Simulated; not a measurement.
# V_Mg in MgF2 (P4_2/mnm), charge −1

One charge state (−1) of a vacancy in MgF2 (P4_2/mnm), run in a cell of 72 host atoms with 1 Mg taken out.

Method: plane-wave PAW DFT, PBEsol; relaxation and single points of a defect supercell at fixed charge in a uniform background.

This is a report of a sequence of runs, with most program output left out.

### Step 1. The structure

The cell holds 71 atoms: 23 Mg and 48 F. Its edges and angles: a = 9.418 Å, b = 9.418 Å, c = 9.329 Å, α = 90.0°, β = 90.0°, γ = 90.0°. It derives from MgF2 (space group P4_2/mnm). Nearest the centre at fractional (0.500, 0.500, 0.667): F15 at 2.02 Å, F70 at 2.02 Å, F48 at 2.03 Å, F28 at 2.03 Å, F54 at 2.03 Å, F34 at 2.03 Å, Mg62 at 3.11 Å, Mg56 at 3.11 Å. The cell carries charge −1.

Screening for the image-charge correction: ε∞ = (2.03, 2.03, 2.06), ε0 = (5.73, 5.73, 4.84), from a response run on this crystal (DFPT, PBEsol) at that run's own cell.

The relaxed host is scaled by +1.5 % along all axes; the dielectric constants are those of the unstrained host.

The cell's shortest repeat is 9.3 Å.

Spin is on, and the cell's moment is fixed at 1 μB.

### Step 2. Geometry, PBEsol

Each atom starts 0.05 Å or so off its site in a random direction: a symmetric start keeps its symmetry, and would miss off-centre moves and Jahn–Teller distortions. Forces are taken at one point at (¼, ¼, ¼). The cell holds 1 electron more than the neutral one, with a uniform background that keeps it neutral on the whole. The electron count is odd, so at least one spin is unpaired; this run locks the moment at 1 μB.

File qm1_M1.relax/input.yaml:

```yaml
crystal:
  lattice:
    - [9.41791829, 0.0, 0.0]
    - [0.0, 9.41791829, 0.0]
    - [0.0, 0.0, 9.3287874]
  atoms:
    - { symbol: Mg, position: [0.25, 0.25, 0.16666667] }
    - { symbol: Mg, position: [0.0, 0.0, 0.0] }
    - { symbol: F, position: [0.34826869, 0.34826869, 0.0] }
    - { symbol: F, position: [0.40173131, 0.09826869, 0.16666667] }
    - { symbol: F, position: [0.15173131, 0.15173131, 0.0] }
    - { symbol: F, position: [0.09826869, 0.40173131, 0.16666667] }
    - { symbol: Mg, position: [0.25, 0.25, 0.5] }
    - { symbol: Mg, position: [0.0, 0.0, 0.33333333] }
    - { symbol: F, position: [0.34826869, 0.34826869, 0.33333333] }
    - { symbol: F, position: [0.40173131, 0.09826869, 0.5] }
    - { symbol: F, position: [0.15173131, 0.15173131, 0.33333333] }
    - { symbol: F, position: [0.09826869, 0.40173131, 0.5] }
    - { symbol: Mg, position: [0.25, 0.25, 0.83333333] }
    - { symbol: Mg, position: [0.0, 0.0, 0.66666667] }
    - { symbol: F, position: [0.34826869, 0.34826869, 0.66666667] }
    - { symbol: F, position: [0.40173131, 0.09826869, 0.83333333] }
    - { symbol: F, position: [0.15173131, 0.15173131, 0.66666667] }
    - { symbol: F, position: [0.09826869, 0.40173131, 0.83333333] }
    - { symbol: Mg, position: [0.25, 0.75, 0.16666667] }
    - { symbol: Mg, position: [0.0, 0.5, 0.0] }
    - { symbol: F, position: [0.34826869, 0.84826869, 0.0] }
    - { symbol: F, position: [0.40173131, 0.59826869, 0.16666667] }
    - { symbol: F, position: [0.15173131, 0.65173131, 0.0] }
    - { symbol: F, position: [0.09826869, 0.90173131, 0.16666667] }
    - { symbol: Mg, position: [0.25, 0.75, 0.5] }
    - { symbol: Mg, position: [0.0, 0.5, 0.33333333] }
    - { symbol: F, position: [0.34826869, 0.84826869, 0.33333333] }
    - { symbol: F, position: [0.40173131, 0.59826869, 0.5] }
    - { symbol: F, position: [0.15173131, 0.65173131, 0.33333333] }
    - { symbol: F, position: [0.09826869, 0.90173131, 0.5] }
    - { symbol: Mg, position: [0.25, 0.75, 0.83333333] }
    - { symbol: Mg, position: [0.0, 0.5, 0.66666667] }
    - { symbol: F, position: [0.34826869, 0.84826869, 0.66666667] }
    - { symbol: F, position: [0.40173131, 0.59826869, 0.83333333] }
    - { symbol: F, position: [0.15173131, 0.65173131, 0.66666667] }
    - { symbol: F, position: [0.09826869, 0.90173131, 0.83333333] }
    - { symbol: Mg, position: [0.75, 0.25, 0.16666667] }
    - { symbol: Mg, position: [0.5, 0.0, 0.0] }
    - { symbol: F, position: [0.84826869, 0.34826869, 0.0] }
    - { symbol: F, position: [0.90173131, 0.09826869, 0.16666667] }
    - { symbol: F, position: [0.65173131, 0.15173131, 0.0] }
    - { symbol: F, position: [0.59826869, 0.40173131, 0.16666667] }
    - { symbol: Mg, position: [0.75, 0.25, 0.5] }
    - { symbol: Mg, position: [0.5, 0.0, 0.33333333] }
    - { symbol: F, position: [0.84826869, 0.34826869, 0.33333333] }
    - { symbol: F, position: [0.90173131, 0.09826869, 0.5] }
    - { symbol: F, position: [0.65173131, 0.15173131, 0.33333333] }
    - { symbol: F, position: [0.59826869, 0.40173131, 0.5] }
    - { symbol: Mg, position: [0.75, 0.25, 0.83333333] }
    - { symbol: Mg, position: [0.5, 0.0, 0.66666667] }
    - { symbol: F, position: [0.84826869, 0.34826869, 0.66666667] }
    - { symbol: F, position: [0.90173131, 0.09826869, 0.83333333] }
    - { symbol: F, position: [0.65173131, 0.15173131, 0.66666667] }
    - { symbol: F, position: [0.59826869, 0.40173131, 0.83333333] }
    - { symbol: Mg, position: [0.75, 0.75, 0.16666667] }
    - { symbol: Mg, position: [0.5, 0.5, 0.0] }
    - { symbol: F, position: [0.84826869, 0.84826869, 0.0] }
    - { symbol: F, position: [0.90173131, 0.59826869, 0.16666667] }
    - { symbol: F, position: [0.65173131, 0.65173131, 0.0] }
    - { symbol: F, position: [0.59826869, 0.90173131, 0.16666667] }
    - { symbol: Mg, position: [0.75, 0.75, 0.5] }
    - { symbol: Mg, position: [0.5, 0.5, 0.33333333] }
    - { symbol: F, position: [0.84826869, 0.84826869, 0.33333333] }
    - { symbol: F, position: [0.90173131, 0.59826869, 0.5] }
    - { symbol: F, position: [0.65173131, 0.65173131, 0.33333333] }
    - { symbol: F, position: [0.59826869, 0.90173131, 0.5] }
    - { symbol: Mg, position: [0.75, 0.75, 0.83333333] }
    - { symbol: F, position: [0.84826869, 0.84826869, 0.66666667] }
    - { symbol: F, position: [0.90173131, 0.59826869, 0.83333333] }
    - { symbol: F, position: [0.65173131, 0.65173131, 0.66666667] }
    - { symbol: F, position: [0.59826869, 0.90173131, 0.83333333] }
  host:
    repeats: [2, 2, 3]
    atoms:
      - { symbol: Mg, position: [0.5, 0.5, 0.5] }
      - { symbol: Mg, position: [0.0, 0.0, 0.0] }
      - { symbol: F, position: [0.69653738, 0.69653738, 0.0] }
      - { symbol: F, position: [0.80346262, 0.19653738, 0.5] }
      - { symbol: F, position: [0.30346262, 0.30346262, 0.0] }
      - { symbol: F, position: [0.19653738, 0.80346262, 0.5] }
total_charge: -1
basis:
  ecutwfc: 420
  xc_grid: 2
hamiltonian:
  xc: pbesol
  pseudopotentials: { kind: paw, paw: { folder: soft_1 }, xc_functional: pbe }
kpoints:
  mp_grid: { grid: [1, 1, 1], shift: [0.25, 0.25, 0.25] }
magnetization:
  spin_polarized: true
  initial_magnetization: 1
  spin_locking: { lock_magnetization: hard }
scf:
  occupations: { method: fixed }
  max_iter: 60
output:
  forces: true
  charged_corrections:
    epsilon: [2.03, 2.03, 2.06]
    static_epsilon: [5.73, 5.73, 4.84]
    defect_position: [0.5, 0.5, 0.666667]
relax:
  f_tol: 0.02
  max_steps: 80
  random_displacement: { amplitude: 0.05, seed: 2745 }
checkpoint:
  write: "../qm1_M1.relax.run"
  compress: false
  write_wavefunctions: true
  write_every: 100000
```

Run with:

```
$ dft run input.yaml --threads 8 --pin off --max-ram 15073MiB --backend cpu --events-out ev --progress --plain --runs-dir out
```

It took 96 s on 8 threads of Arm Neoverse V2, shared host; peak memory 2.7 GiB.

The program's message: “Error: did not converge after 60 iterations: dr2 = 1.93e-2 (threshold 6.54e-5), under the density mixer `msr1`, which `scf.mixing.algorithm: auto` chose by the deck's other keys (type `scf.mixing.algo …”

### Step 3. Geometry

Run again with a Fermi–Dirac width of 0.01 eV in place of fixed occupations.

qm1_M1.relax_smeared/input.yaml, as its differences from qm1_M1.relax/input.yaml of step 2:

```diff
@@ -100,3 +100,3 @@
 scf:
-  occupations: { method: fixed }
+  occupations: { method: fermi_dirac, width: 0.01 }
   max_iter: 60
@@ -113,3 +113,3 @@
 checkpoint:
-  write: "../qm1_M1.relax.run"
+  write: "../qm1_M1.relax_smeared.run"
   compress: false
```

Elapsed: 2.2 min, on 8 threads; peak memory 3.2 GiB.

The steps of the relaxation:

| step | energy less that of the first step (eV) | largest force component (eV/Å) |
| --- | --- | --- |
| 1 | 0.0000 | 1.6031 |
| 2 | -0.8028 | 1.0308 |
| 3 | -1.3648 | 0.1056 |
| 4 | -1.3715 | 0.0171 |
| 5 | -1.3715 | 0.0170 |

The atoms that moved most (Å, from the sites as typed, ahead of the random displacement, the mean shift of all atoms taken out):

| atom | dx | dy | dz | length |
| --- | --- | --- | --- | --- |
| F34 | -0.107 | 0.090 | 0.251 | 0.287 |
| F54 | 0.090 | -0.106 | 0.251 | 0.287 |
| F28 | -0.090 | 0.105 | -0.249 | 0.285 |
| F48 | 0.103 | -0.091 | -0.248 | 0.283 |
| F70 | 0.086 | 0.084 | 0.005 | 0.121 |
| F15 | -0.082 | -0.082 | -0.004 | 0.116 |
| F29 | -0.061 | 0.049 | -0.024 | 0.081 |
| F21 | -0.050 | 0.059 | 0.023 | 0.081 |

The largest force component ends at 0.0170 eV/Å, within the tolerance of 0.02 eV/Å. The energy fell by 1.37 eV, counted from the randomly displaced start.

The atoms nearest to the centre after the run:

| atom | distance (Å) |
| --- | --- |
| F15 | 2.131 |
| F70 | 2.147 |
| F34 | 2.308 |
| F54 | 2.309 |
| F48 | 2.318 |
| F28 | 2.318 |
| Mg56 | 3.071 |
| Mg62 | 3.085 |

### Step 4. Single point on the relaxed structure

The relaxed structure is kept and the sampling changed to a 2×2×2 shifted mesh. This run also reports how far each state near the gap is spread, and the spin density at the nuclei.

The sampling is now a 2×2×2 shifted mesh.

File qm1_M1.point/input.yaml:

```yaml
crystal:
  checkpoint: "../qm1_M1.relax_smeared.run"
  host: checkpoint
total_charge: -1
basis:
  ecutwfc: 420
  xc_grid: 2
hamiltonian:
  xc: pbesol
  pseudopotentials: { kind: paw, paw: { folder: soft_1 }, xc_functional: pbe }
kpoints:
  mp_grid: { grid: [2, 2, 2], shift: [0.5, 0.5, 0.5] }
magnetization:
  spin_polarized: true
  initial_magnetization: 1
  spin_locking: { lock_magnetization: hard }
scf:
  occupations: { method: fermi_dirac, width: 0.01 }
  max_iter: 60
output:
  forces: true
  eigenvalues: true
  charged_corrections:
    epsilon: [2.03, 2.03, 2.06]
    static_epsilon: [5.73, 5.73, 4.84]
    defect_position: [0.5, 0.5, 0.666667]
  eigenstates: { localisation: true }
  populations: true
  efg: {}
checkpoint:
  read: "../qm1_M1.relax_smeared.run"
  write: "../qm1_M1.point.run"
  compress: false
  write_wavefunctions: false
  write_every: 100000
```

The job ended after 3.1 min (8 threads; peak memory 9.2 GiB).

Under PBEsol at a 2×2×2 shifted mesh the largest force component on this structure is 0.02 eV/Å.

From eigenstates.tsv, first k-point; energies on the run's zero. The participation number counts the atoms that a state is spread over, of 71; bands count from 0.

| spin | band | energy (eV) | occupation | participation | largest share on | share |
| --- | --- | --- | --- | --- | --- | --- |
| down | 277 | 1.514 | 1.00 | 7.1 | F28 | 0.19 |
| down | 278 | 1.579 | 1.00 | 7.6 | F54 | 0.18 |
| down | 279 | 1.599 | 1.00 | 9.0 | F70 | 0.17 |
| down | 280 | 1.606 | 1.00 | 9.7 | F34 | 0.14 |
| down | 281 | 1.641 | 1.00 | 8.5 | F48 | 0.16 |
| down | 282 | 1.695 | 0.58 | 9.5 | F70 | 0.16 |
| down | 283 | 1.707 | 0.30 | 8.8 | F54 | 0.15 |
| down | 284 | 8.766 | 0.00 | 68.4 | F11 | 0.02 |
| down | 285 | 9.912 | 0.00 | 54.5 | F51 | 0.02 |
| down | 286 | 10.000 | 0.00 | 53.8 | F65 | 0.03 |
| down | 287 | 10.096 | 0.00 | 52.4 | F57 | 0.04 |
| up | 278 | 1.368 | 1.00 | 11.6 | F34 | 0.14 |
| up | 279 | 1.403 | 1.00 | 8.3 | F48 | 0.17 |
| up | 280 | 1.422 | 1.00 | 7.6 | F15 | 0.23 |
| up | 281 | 1.434 | 1.00 | 8.8 | F28 | 0.17 |
| up | 282 | 1.463 | 1.00 | 10.7 | F70 | 0.13 |
| up | 283 | 1.502 | 1.00 | 14.8 | F28 | 0.12 |
| up | 284 | 8.761 | 0.00 | 68.4 | F11 | 0.02 |
| up | 285 | 9.903 | 0.00 | 54.4 | F51 | 0.02 |
| up | 286 | 9.994 | 0.00 | 53.8 | F65 | 0.03 |
| up | 287 | 10.089 | 0.00 | 52.5 | F57 | 0.04 |
| up | 288 | 10.961 | 0.00 | 52.9 | F51 | 0.03 |

Löwdin populations of the atoms near the centre, and their excess over far atoms of the same element, which can also hold differences between inequivalent host sites (the log counts sites from 0):

| atom | distance from the centre (Å) | electrons | excess |
| --- | --- | --- | --- |
| F15 | 2.13 | 7.674 | -0.100 |
| F70 | 2.15 | 7.675 | -0.099 |
| F34 | 2.31 | 7.685 | -0.089 |
| F54 | 2.31 | 7.684 | -0.090 |
| F48 | 2.32 | 7.685 | -0.089 |
| F28 | 2.32 | 7.686 | -0.088 |
| Mg56 | 3.07 | 8.339 | -0.008 |
| Mg62 | 3.09 | 8.339 | -0.008 |

The largest moments in the atoms' spheres: F15 0.13, F70 0.13, F54 0.13, F34 0.13, F48 0.13, F28 0.12 μB.

Contact couplings A = (2/3) μ0 ge μB gN μN ρs / (2S h), for each element's most abundant magnetic isotope:

| atom | isotope | distance from the centre (Å) | contact spin density (e/Å³) | A (MHz) |
| --- | --- | --- | --- | --- |
| F54 | 19F | 2.31 | 0.0350 | 21.8 |
| F34 | 19F | 2.31 | 0.0350 | 21.8 |
| F48 | 19F | 2.32 | 0.0350 | 21.8 |
| F28 | 19F | 2.32 | 0.0347 | 21.6 |
| F15 | 19F | 2.13 | 0.0205 | 12.8 |
| F70 | 19F | 2.15 | 0.0203 | 12.7 |
| F17 | 19F | 4.67 | -0.00373 | -2.3 |
| F68 | 19F | 4.68 | -0.00371 | -2.3 |
| F59 | 19F | 3.73 | -0.00297 | -1.9 |
| F9 | 19F | 3.74 | -0.00297 | -1.8 |

From the caveats of place-levels on the PBEsol run of this state at a 2×2×2 shifted mesh, each cut to its opening words:

- charge −1 (1 μB): it parts from the run at its places by a charge that spreads by about 4.1 Å along one vector (1.6 Å or more is wide), by its potential at epsilon [2.03, 2.03, [...]

### Step 5. Outcome

- charge: −1
- total moment: 1.00 μB, locked in the input
- energy gained in the first finished relaxation of this state as set up: 1.37 eV, from the randomly displaced start
- largest displacement from the ideal sites: 0.29 Å
- atoms nearest to the centre: F 2.13, F 2.15, F 2.31, F 2.31, F 2.32, F 2.32 Å
- correction by place-levels, image charge and alignment (PBEsol): 0.68 eV
- states at the filling edge: filled in part
- largest moment in an atom's sphere: 0.13 μB on F15; 5 others come within a tenth of that

In words: At charge −1 the cell relaxes by 1.37 eV from its start (a figure that depends in part on that start) in its first finished relaxation; after the last one (PBEsol) atoms stand up to 0.29 Å from the ideal sites. place-levels (PBEsol) holds charge −1 at 1 μB, and puts (0/−1) at 0.45 eV and (−1/−2) at 1.50 eV above the valence top, with a gap of 6.60 eV. The energy fell by 1.371 eV from the randomly displaced start; against the sites as typed, F34 ends farthest off, by 0.29 Å, once the mean shift is taken out. Against a neutral run at the same places, place-levels reads the difference in charge as wide (4.11 Å where it is widest against the cell, wide from 1.62 Å); the carrier so read can be that of either run. Under PBEsol at a 2×2×2 shifted mesh, some levels at the filling edge are filled in part, under a smearing of 0.01 eV. Fixed occupations did not converge here, and a width of 0.01 eV did. Keep in mind: PBEsol makes the gap too small and tends to spread out bound carriers.

[Logs are printed without paths, hosts, clocks, repeated set-up lines and the standing remarks that a program may print on its own settings, such as how far it seeks lower states.]

[Hosts, paths, dates, database ids (printed as entryN), source tags and the programs' standing remarks are cut or masked in the printed files.]

[A defect's name tells the site on which it was built; relaxed atoms can leave that site.]

[For some hosts the program warned that the k-mesh of the response run may be too coarse for force constants and the static dielectric constant; such warnings are not shown here.]
